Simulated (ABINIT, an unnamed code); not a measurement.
# SnO2 (Cassiterite): one GW calculation in two programs, part 2 of 2

Wanted: a cross-check of GW on SnO2 (Cassiterite) between programs and kinds of potentials.

ABINIT 10.8.3 and the unnamed code; PBE and many-body steps on it, plane waves. Known limits of the many-body steps: not at the basis limit; no spin-orbit coupling; coarse k mesh.

So far. Step 3 (Screening, 4×4×4 mesh, 121 bands, screening to 141.5 eV): Local fields lower ε∞ by 5 %. On a Γ-centred mesh this coarse the value itself is usually too large, while a short band sum pulls it down. Step 4 (ABINIT, norm-conserving, Godby-Needs plasmon pole): The gap on the mesh goes from 1.28 eV to 2.73 eV, a correction of +1.44 eV.

**6. ABINIT, norm-conserving, contour deformation**

This step: G0W0 on PBE, plane waves, norm-conserving pseudopotentials.

File run.abi:

```
acell 3*1.0 Angstrom
rprim 
  4.738000000000 0.000000000000 0.000000000000
  0.000000000000 4.738000000000 0.000000000000
  0.000000000000 0.000000000000 3.186500000000
ntypat 2
znucl 50 8
natom 6
typat 1 1 2 2 2 2
xred 
  0.000000000000 0.000000000000 0.000000000000
  0.500000000000 0.500000000000 0.500000000000
  0.307100000000 0.307100000000 0.000000000000
  0.192900000000 0.807100000000 0.500000000000
  0.692900000000 0.692900000000 0.000000000000
  0.807100000000 0.192900000000 0.500000000000
pp_dirpath "pseudos"
pseudos "Sn.upf, O.upf"
ecut 42
ngkpt 4 4 4
nshiftk 1
shiftk 0 0 0
kptopt 1
chksymbreak 0
istwfk *1
occopt 1
irdwfk 1
optdriver 4
nband 121
gwcalctyp 2
ecutsigx 42
symsigma 1
nkptgw 1
kptgw 
  0.0000000000 0.0000000000 0.0000000000
bdgw 
  32 36
ecuteps 5.2
irdscr 1
gwmem 01
indata_prefix "in"
outdata_prefix "out"
tmpdata_prefix "tmp"
```

Command:

```console
> OMP_NUM_THREADS=1 mpirun -n 8 abinit run.abi > log
```

Numbers of over 12 decimals in the logs are rounded to 6 here.

What it wrote:

```text
.Version 10.8.3 of ABINIT. v10.8.2 released Aug 2026.

 Symmetries : space group P4_2/m n m (#136); Bravais tP (primitive tetrag.)
[... echo of the input left out ...]
== DATASET  1 ==================================================================
-   mpi_nproc: 8, omp_nthreads: 1 (-1 if OMP is not activated)

--- !DatasetInfo
iteration_state: {dtset: 1, }
dimensions: {natom: 6, nkpt: 18, mband: 121, nsppol: 1, nspinor: 1, nspden: 1, mpw: 6312, }
cutoff_energies: {ecut:  42.0, pawecutdg:  -1.0, }
electrons: {nelect:   6.80000000E+01, charge:   0.00000000E+00, occopt:   1.00000000E+00, tsmear:   1.00000000E-02, }

 SIGMA: Calculation of the GW corrections

 Based on a program developped by R.W. Godby, V. Olevano, G. Onida, and L. Reining.
 Incorporated in ABINIT by V. Olevano, G.-M. Rignanese, and M. Torrent.
.Using double precision arithmetic ; gwpc =  8

[... cell and pseudopotentials left out ...]
--------------------------------------------------------------------------------

 ==== K-mesh for the wavefunctions ====
 Number of points in the irreducible wedge :    18
[... list of points left out ...]
 Together with 16 symmetry operations and time-reversal symmetry
 yields    64 points in the full Brillouin Zone.

 ==== Q-mesh for screening function ====
 Number of points in the irreducible wedge :    18
[... list of points left out ...]
 Together with 16 symmetry operations and time-reversal symmetry
 yields    64 points in the full Brillouin Zone.

 vcoul_init : cutoff-mode = AUXILIARY_FUNCTION
 q-points for optical limit:   1
     1)      0.000010    0.000020    0.000030
 setmesh: FFT mesh size selected  =    54x   54x   36
          total number of points  =       104976

 Number of electrons calculated from density =   68.0000; Expected =   68.0000
[...]
number of symmetry operations                      16
 number of k-points in BZ                           64
 number of q-points in BZ                           64
 number of frequencies for dSigma/dE                 9
 frequency step for dSigma/dE [eV]                0.25
 number of omega for Sigma on real axis              0
 max omega for Sigma on real axis  [eV]           0.00
 zcut for avoiding poles [eV]                     0.10

 EPSILON^-1 parameters (SCR file):
 dimension of the eps^-1 matrix on file            275
 dimension of the eps^-1 matrix used               275
 number of plane-waves for wavefunctions          6273
 number of bands                                   121
 number of q-points in IBZ                          18
 number of frequencies                              24
 number of real frequencies                         16
 number of imag frequencies                          8

 matrix elements of self-energy operator (all in [eV])

 Perturbative Calculation

--- !SelfEnergy_ee
iteration_state: {dtset: 1, }
kpoint     : [   0.000,    0.000,    0.000, ]
spin       : 1
KS_gap     :    1.284
QP_gap     :    2.677
Delta_QP_KS:    1.393
data: !SigmaeeData |
     Band     E0 <VxcDFT>   SigX SigC(E0)      Z dSigC/dE  Sig(E)    E-E0       E
       32   6.013 -20.016 -25.535   5.050   0.750  -0.333 -20.368  -0.352   5.661
       32   0.000   0.000   0.000   0.002   0.000   0.000   0.001   0.001   0.001
       33   6.013 -20.016 -25.535   5.050   0.750  -0.333 -20.368  -0.352   5.661
[...]
36  12.920 -16.302 -10.641  -3.759   0.803  -0.246 -14.776   1.526  14.446
       36   0.000   0.000   0.000  -0.007   0.000   0.000  -0.006  -0.006  -0.006

== END DATASET(S) ==============================================================
================================================================================

 -outvars: echo values of variables after computation  --------
           etotal      0.0000000000E+00
            nband         121
             nkpt          18
          spgroup         136
 [... the other variables as echoed above ...]

 Calculation completed.
```

Numbers from this step:

```
G0W0 gap on the points computed              : 2.677 eV
starting gap on the mesh                     : 1.284 eV
k of the valence top                         : 0, 0, 0
k of the conduction bottom                   : 0, 0, 0
Z at the valence top                         : 0.751
Z at the conduction bottom                   : 0.824
least direct G0W0 gap on the computed points : 2.677 eV
```

Against G0W0 in ABINIT (4×4×4 mesh, 121 bands, screening to 141.5 eV, Godby-Needs plasmon pole), the gap moves by −0.048 eV.

**7. The unnamed code, norm-conserving, Godby-Needs plasmon pole**

This step: unnamed code; G0W0 on PBE, plane waves, norm-conserving pseudopotentials.

G0W0 replaces the xc potential by the self-energy, built once from these orbitals. Only a window of levels is corrected, while the sums run over the empty bands that the input names.

File input.yaml:

```yaml
crystal:
  lattice:
    - [4.738, 0.0, 0.0]
    - [0.0, 4.738, 0.0]
    - [0.0, 0.0, 3.1865]
  atoms:
    - { symbol: Sn, position: [0.0, 0.0, 0.0] }
    - { symbol: Sn, position: [0.5, 0.5, 0.5] }
    - { symbol: O, position: [0.3071, 0.3071, 0.0] }
    - { symbol: O, position: [0.1929, 0.8071, 0.5] }
    - { symbol: O, position: [0.6929, 0.6929, 0.0] }
    - { symbol: O, position: [0.8071, 0.1929, 0.5] }
kpoints:
  mp_grid: { grid: [4, 4, 4] }
hamiltonian:
  xc: pbe
  pseudopotentials: { kind: nc, accuracy: stringent }
scf:
  occupations: { method: fixed }
gw:
  n_empty_bands: 87
  ecut_chi: 141.5
  qp_bands: [v2, c2]
  qp_kpoints: [[0.0, 0.0, 0.0]]
  screening: { model: godby_needs }
  pair_densities: pseudo
  plasmon_pole_fit_frequency: 36.2043
basis:
  ecutwfc: 1142.88
```

Command:

```console
> dft run input.yaml --threads 8 --pin off --max-ram 14745MiB --backend cpu --events-out ev --progress --plain --runs-dir out
```

What it wrote:

```text
Warning: basis.ecutwfc = 1142.88 eV is below the records' recommended 1387.780699 eV, and the density's cutoff is lower with it unless basis.ecutrho_ratio is high enough to keep the records' density cutoff: compare with a run at a higher cutoff
Engine: dft, aarch64-unknown-linux-gnu
Pseudopotentials: kind: nc
Pseudopotential: Sn, nc, valence charge 22, recommended cutoff 1387.780699 eV (normal), Sn.nc.paw (PseudoDojo's, or run here from an input of PseudoDojo's; its table is named by hamiltonian.pseudopotentials.accuracy)
Pseudopotential: O, nc, valence charge 6, recommended cutoff 1251.723767 eV (normal), O.nc.paw (PseudoDojo's, or run here from an input of PseudoDojo's; its table is named by hamiltonian.pseudopotentials.accuracy)
Functional definition: PBE
  parameter kappa = 0.804
  parameter beta = 0.066725
  exchange = pbe_x(kappa = kappa, mu = beta*pi^2/3)
  correlation = pbe_c(beta = beta)
Crystal: 6 atoms, lattice volume = 71.533 Å³
Basis set: ecut = 1142.88 eV, 6273 PW (Γ)
Bands: 41, of which v1, the nominal top of the filled ones, is band 34 counted from 1 (33 counted from 0)
Symmetry: 16 space group operations
Space group: P42/mnm (ITA 136), of the structure as read, at distance tolerance 4.2e-5 Å
k-points: 18 of 64
Non-local potential: Sn, projectors of the file, l = 0: 2, l = 1: 2, l = 2: 2
Non-local potential: O, projectors of the file, l = 0: 2, l = 1: 2, l = 2: 1
Initial density: superposition of atomic densities (chi_scale 0.1, normalization cell, long waves kept (reshape's long-wave potential 0.00 eV rms))
Initial wavefunctions: pseudopotential atomic-orbital guess
Functional: x = pbe(κ = 0.804, μ = 0.219515), c = pbe(β = 0.066725)
SCF iter   1: F=—  HF=-13865.298642 eV  |F-HF|=—  |Δ(HF+E_count)|=         —  Δρ=9.59e-2  dr2=3.83e0  ethr=3.10e-3  ⟨swp⟩=5.6  Hψ=2526  notcnv=0  defer=88
preconditioner: auto → Resta (q_TF=auto, 2.705 Å⁻¹)  ε∞=3.3  [insulator: Δε(μ)=1.381 eV  Ē_g=20.942 eV  n_scr=22 (ndim 8)  ℏωp=31.7 eV  f_vac=0.008  ε∞_Penn≈3.3]
SCF iter   2: F=—  HF=-13864.177905 eV  |F-HF|=—  |Δ(HF+E_count)|=    1.12e0  Δρ=4.14e-2  dr2=6.36e-1  ethr=3.10e-3  ⟨swp⟩=2.0  Hψ=1388  notcnv=0  defer=88
SCF iter   3: F=—  HF=-13864.071318 eV  |F-HF|=—  |Δ(HF+E_count)|=   1.07e-1  Δρ=1.18e-2  dr2=7.33e-2  ethr=9.35e-4  ⟨swp⟩=3.0  Hψ=1570  notcnv=0  defer=90
SCF iter   4: F=—  HF=-13864.076459 eV  |F-HF|=—  |Δ(HF+E_count)|=   5.14e-3  Δρ=3.81e-3  dr2=5.66e-3  ethr=1.08e-4  ⟨swp⟩=2.0  Hψ=974  notcnv=0  defer=90
SCF iter   5: F=—  HF=-13864.079242 eV  |F-HF|=—  |Δ(HF+E_count)|=   2.78e-3  Δρ=9.29e-4  dr2=3.12e-4  ethr=8.33e-6  ⟨swp⟩=2.1  Hψ=1177  notcnv=0  defer=90
SCF iter   6: F=—  HF=-13864.079745 eV  |F-HF|=—  |Δ(HF+E_count)|=   5.03e-4  Δρ=1.29e-4  dr2=8.29e-6  ethr=4.58e-7  ⟨swp⟩=2.0  Hψ=1056  notcnv=0  defer=90
SCF iter   7: F=—  HF=-13864.079759 eV  |F-HF|=—  |Δ(HF+E_count)|=   1.47e-5  Δρ=2.70e-5  dr2=3.63e-7  ethr=1.22e-8  ⟨swp⟩=2.0  Hψ=1304  notcnv=0  defer=90
SCF iter   8: F=-13864.079760 eV  HF=-13864.079760 eV  |F-HF|=1.25e-8  |Δ(HF+E_count)|=   5.32e-7  Δρ=4.66e-6  dr2=1.37e-8  ethr=1.47e-10  ⟨swp⟩=13.3  Hψ=3564  notcnv=0
SCF 1 converged in 8 iterations: F = -13864.079760 eV  dr2 = 1.37e-8
NSCF: frozen V_eff on 18 k-points
G₀W₀ screening: q 1/18
[... further progress lines ...]
SCF converged after 8 iterations
Free energy (F): -13864.079760 eV
Harris-Foulkes:  -13864.079760 eV  (|F-HF|=1.25e-8)
Internal energy: -13864.079760 eV  (E = F + TS)
E sigma→0 (E₀):  -13864.079760 eV
Fermi energy:    11.249198 eV
--- Per-component energies (eV) ---
  E_band       = -1362.317981
  E_kinetic    = 5454.208214
  E_local      = -12951.807695  (includes V_loc(G=0)·N_el)
  E_nonlocal   = -634.334686
  E_hartree    = 4323.785066
  E_xc         = -1937.692552
  E_vxc        = -1877.947794  (∫ρ·V_xc dr)
  E_ewald      = -8118.238107
  E_smearing   = -0.000000  (= −TS)
  E_closure    = -0.000000  (closes the sum)
  Σ components = -13864.079760   (vs F -13864.079760, Δ=0.00e0)
--- Band table (eV; the first three rows and the last of 18) ---
  k-point 0: bands = [... 30 lower, 10.0050, 10.4851, 10.4851, 11.2492, 12.5319, 17.3910, 17.6363, 17.6363, ... 3 higher]
  k-point 1: bands = [... 30 lower, 8.7162, 10.4135, 10.4135, 10.7547, 15.0941, 18.1811, 19.7157, 19.7157, ... 3 higher]
  k-point 2: bands = [... 30 lower, 9.6058, 9.6058, 9.9952, 9.9952, 17.4686, 17.4686, 21.0521, 21.0521, ... 3 higher]
  k-point 17: bands = [... 30 lower, 10.2830, 10.2830, 10.4229, 10.4229, 16.1783, 16.1783, 20.1750, 20.1750, ... 3 higher]
--- G₀W₀: ω_p = 36.2043 eV, 64 q-points, 87 empty bands' worth ---
  eigenvalues of the whole cell's RPA ε∞ on this k-mesh (on a slab, of 1 + 4πα/V) = 4.4080, 4.4080, 4.6759; static W/v taken at q = 0 is 0.220376
  GN-PPA: 1645876/4771905 pairs with Re ω̃² < 0 across q-mesh
  bands read: the sum over 121 bands ends inside a degenerate multiplet in 11 slots, whose members it reads at an even weight; the widest, k=2: bands 121 to 122 (counted from 1) at 1/2 each
    ik  band        ε_KS         Σx   Σc(E_QP)       V_xc       Z   E_QP_lin       E_QP  E_QP is
     0    33     10.4851   -25.6513     5.2091   -20.0153  0.7914    10.0571    10.0581  root
     0    34     11.2492   -26.3473     5.5517   -20.3499  0.7901    10.8023    10.8035  root
     0    35     12.5319   -12.5884    -2.8937   -16.4991  0.8437    13.5514    13.5489  root
     0    36     17.3910   -10.6456    -4.0714   -16.3022  0.8396    18.9888    18.9763  root
```

Wall time 28 s (8 threads); peak memory 1.2 GiB; 3.5 min of CPU time.

In the SCF lines HF is the Harris–Foulkes energy and dr2 the Hartree energy of the density residual, in eV; the loop may stop once dr2 is under the threshold and the program's other checks hold. Hψ counts applications of the Hamiltonian.

Numbers from this step:

* G0W0 gap on the points computed: 2.745 eV
* starting gap on the mesh: 1.283 eV
* Z at the valence top: 0.7901
* Z at the conduction bottom: 0.8437
* k of the valence top: 0, 0, 0
* k of the conduction bottom: 0, 0, 0
* gap by the linearised equation: 2.749 eV

Against G0W0 in ABINIT (4×4×4 mesh, 121 bands, screening to 141.5 eV, Godby-Needs plasmon pole), the gap moves by +0.020 eV.

**8. The unnamed code, PAW, contour deformation**

This step: G0W0 on PBE, plane waves, PAW.

Edit input.yaml of step 7 so:

```diff
@@ -16,3 +16,2 @@
   xc: pbe
-  pseudopotentials: { kind: nc, accuracy: stringent }
 scf:
@@ -24,6 +23,2 @@
   qp_kpoints: [[0.0, 0.0, 0.0]]
-  screening: { model: godby_needs }
-  pair_densities: pseudo
-  plasmon_pole_fit_frequency: 36.2043
-basis:
-  ecutwfc: 1142.88
+  screening: { model: contour_deformation }
```

What it wrote:

```text
[...]
Crystal: 6 atoms, lattice volume = 71.533 Å³
Basis set: ecut = 420 eV, 1411 PW (Γ)
Bands: 32, of which v1, the nominal top of the filled ones, is band 26 counted from 1 (25 counted from 0)
Symmetry: 16 space group operations
[...]
k-points: 18 of 64
[...]
SCF iter   1: F=—  HF=-14317.827173 eV  |F-HF|=—  |Δ(HF+E_count)|=         —  Δρ=1.07e-3  dr2=2.10e-4  ethr=1.77e-3  ⟨swp⟩=4.2  Hψ=2181  notcnv=0  defer=72
[...]
SCF iter   6: F=-14317.829556 eV  HF=-14317.829556 eV  |F-HF|=1.03e-8  |Δ(HF+E_count)|=   3.75e-7  Δρ=3.84e-6  dr2=5.04e-9  ethr=1.92e-10  ⟨swp⟩=8.3  Hψ=2141  notcnv=0
SCF 1 converged in 6 iterations: F = -14317.829556 eV  dr2 = 5.04e-9
[...]
NSCF: frozen V_eff on 18 k-points
G₀W₀ screening: q 1/18
[... further progress lines ...]
SCF converged after 6 iterations
Free energy (F): -14317.829556 eV
[...]
Internal energy: -14317.829556 eV  (E = F + TS)
E sigma→0 (E₀):  -14317.829556 eV
Fermi energy:    9.528858 eV
[...]
--- Band table (eV; the first three rows and the last of 18) ---
  k-point 0: bands = [... 22 lower, 8.3075, 8.7549, 8.7549, 9.5289, 10.8096, 15.6959, 15.8975, 15.8975, ... 2 higher]
  k-point 1: bands = [... 22 lower, 7.0118, 8.6906, 8.6906, 9.0286, 13.3864, 16.4846, 17.9807, 17.9807, ... 2 higher]
  k-point 2: bands = [... 22 lower, 7.8755, 7.8755, 8.2711, 8.2711, 15.7701, 15.7701, 19.3182, 19.3182, ... 2 higher]
  k-point 17: bands = [... 22 lower, 8.5599, 8.5599, 8.6943, 8.6943, 14.4679, 14.4679, 18.4248, 18.4248, ... 2 higher]
--- G₀W₀: contour deformation, 6 samples at zero and on the imaginary axis and 1 off it, 64 q-points, 87 empty bands' worth ---
[...]
0    25      8.7549   -26.4238     5.2403   -20.7674  0.7507     8.3357     8.3388  root
     0    26      9.5289   -27.1775     5.5793   -21.1422  0.7513     9.0692     9.0729  root
     0    27     10.8096   -14.4338    -3.0584   -18.5808  0.8228    11.9150    11.8981  root
     0    28     15.6959   -12.1123    -4.2827   -17.8356  0.8030    17.1697    17.1366  root
```

It took 16 s on 8 threads; peak memory 0.55 GiB; 1.9 min of CPU time.

Numbers from this step:

```yaml
g0w0_gap_on_the_points_computed: 2.825 eV
starting_gap_on_the_mesh: 1.281 eV
z_at_the_valence_top: 0.7513
z_at_the_conduction_bottom: 0.8228
k_of_the_valence_top: 0, 0, 0
k_of_the_conduction_bottom: 0, 0, 0
gap_by_the_linearised_equation: 2.846 eV
```

Against G0W0 in ABINIT (4×4×4 mesh, 121 bands, screening to 141.5 eV, contour deformation), the gap moves by +0.148 eV.

**9. The unnamed code, norm-conserving, contour deformation**

This step: G0W0 on PBE, plane waves, norm-conserving pseudopotentials.

Edit input.yaml of step 8 so:

```diff
@@ -16,2 +16,3 @@
   xc: pbe
+  pseudopotentials: { kind: nc, accuracy: stringent }
 scf:
@@ -24 +25,4 @@
   screening: { model: contour_deformation }
+  pair_densities: pseudo
+basis:
+  ecutwfc: 1142.88
```

What it wrote:

```text
[...]
Crystal: 6 atoms, lattice volume = 71.533 Å³
Basis set: ecut = 1142.88 eV, 6273 PW (Γ)
Bands: 41, of which v1, the nominal top of the filled ones, is band 34 counted from 1 (33 counted from 0)
Symmetry: 16 space group operations
[...]
k-points: 18 of 64
[...]
k-point 17: bands = [... 30 lower, 10.2830, 10.2830, 10.4229, 10.4229, 16.1783, 16.1783, 20.1750, 20.1750, ... 3 higher]
[...]
0    33     10.4851   -25.6513     5.2192   -20.0153  0.7505    10.0652    10.0683  root
     0    34     11.2492   -26.3473     5.5481   -20.3499  0.7513    10.7963    10.7999  root
     0    35     12.5319   -12.5884    -2.9396   -16.4991  0.8211    13.5139    13.5030  root
     0    36     17.3910   -10.6456    -4.1946   -16.3022  0.8025    18.8944    18.8530  root
[key lines of the parts left out:]
SCF converged after 8 iterations
Free energy (F): -13864.079760 eV
Fermi energy:    11.249198 eV
```

Run time: 37 s. Hardware: 8 threads; peak memory 1.2 GiB; 4.4 min of CPU time.

Numbers from this step:

| Item | Value |
| --- | --- |
| G0W0 gap on the points computed | 2.703 eV |
| starting gap on the mesh | 1.283 eV |
| k of the valence top | 0, 0, 0 |
| k of the conduction bottom | 0, 0, 0 |
| gap by the linearised equation | 2.718 eV |

Against G0W0 in ABINIT (4×4×4 mesh, 121 bands, screening to 141.5 eV, contour deformation), the gap moves by +0.026 eV.

**10. Side by side**

Times are wall times on the hardware named with each run, good to a factor of about two.

| run | mesh | bands | screening cutoff (eV) | DFT gap (eV) | gap on the mesh (eV) | direct (eV) | ε∞ used | time |
| --- | --- | --- | --- | --- | --- | --- | --- | --- |
| ABINIT, norm-conserving, Godby-Needs plasmon pole | 4×4×4 | 121 | 141.5 | 1.284 | 2.725 | 2.725 | 4.59 | - |
| ABINIT, norm-conserving, contour deformation | 4×4×4 | 121 | 141.5 | 1.284 | 2.677 | 2.677 | 4.71 | - |
| unnamed code, norm-conserving, Godby-Needs plasmon pole | 4×4×4 | 121 | 141.5 | 1.283 | 2.745 | - | 4.50 | 28 s |
| unnamed code, PAW, contour deformation | 4×4×4 | 113 | 141.5 | 1.281 | 2.825 | - | 4.54 | 16 s |
| unnamed code, norm-conserving, contour deformation | 4×4×4 | 121 | 141.5 | 1.283 | 2.703 | - | 4.50 | 37 s |

**11. Outcome**

```yaml
abinit_norm_conserving_godby_needs_plasmon_pole: 2.725 eV
abinit_norm_conserving_contour_deformation: 2.677 eV
dft_norm_conserving_godby_needs_plasmon_pole: 2.745 eV
dft_paw_contour_deformation: 2.825 eV
dft_norm_conserving_contour_deformation: 2.703 eV
known_limits: not at the basis limit; no spin-orbit coupling; coarse k mesh
```

What this shows: unnamed code, norm-conserving, Godby-Needs plasmon pole lies +0.020 eV from ABINIT, norm-conserving, Godby-Needs plasmon pole; the starts differ by −0.001 eV and the shifts by +0.021 eV. The unnamed code, PAW, contour deformation lies +0.148 eV from ABINIT, norm-conserving, contour deformation; the starts differ by −0.003 eV and the shifts by +0.151 eV. The unnamed code solves the quasiparticle equation for its root while ABINIT linearises it; linearised, the unnamed code gives 2.846 eV, +0.169 eV from ABINIT. The unnamed code, norm-conserving, contour deformation lies +0.026 eV from ABINIT, norm-conserving, contour deformation; the starts differ by −0.001 eV and the shifts by +0.027 eV. The unnamed code solves the quasiparticle equation for its root while ABINIT linearises it; linearised, the unnamed code gives 2.718 eV, +0.041 eV from ABINIT. Rows with PAW differ in potentials and in the treatment of core-valence exchange; only pairs with norm-conserving files and the same frequency model test the programs themselves. The unnamed code builds its density on the GW mesh itself and its time holds the whole chain; ABINIT read a density from a denser mesh. Bands and cutoff are finite, so the gap is not at the basis limit. The miss can reach some tenths of an eV and take either sign; the mesh is an error of its own. In the G0W0 runs levels were corrected at 1 k point alone, so a gap called «on the mesh» is the least over those, and an edge elsewhere would be missed. The 4×4×4 mesh is coarse for this cell (its supercell is 13 Å along the shortest edge). The RPA ε∞ on it, from the PBE start, is 4.41 and 4.68; such meshes misread the long-range screening, most where the gap is narrow. The many-body steps are scalar-relativistic: spin-orbit coupling is not in them.

[Paths, hosts, dates, memory and timing lines, banners, echoed tables and standing remarks are left out of the program output.]

[Logs are printed without paths, hosts, clocks, repeated set-up lines and the standing remarks that a program may print on its own settings, such as how far it seeks lower states.]

[Runs of the session that timed out or met a known fault of the program may be left out.]

[Hosts, paths, dates, database ids (printed as entryN), source tags and the programs' standing remarks are cut or masked in the printed files.]

[G0W0 gaps are taken among the corrected bands and points alone; a level outside them can change the order at an edge.]

[Where the unnamed code stands beside ABINIT at settings called matched, ABINIT's density can come from a denser mesh and the files from another edition; pairs whose starting gaps differed by over 0.03 eV were left out, so agreement reads better than it is.]
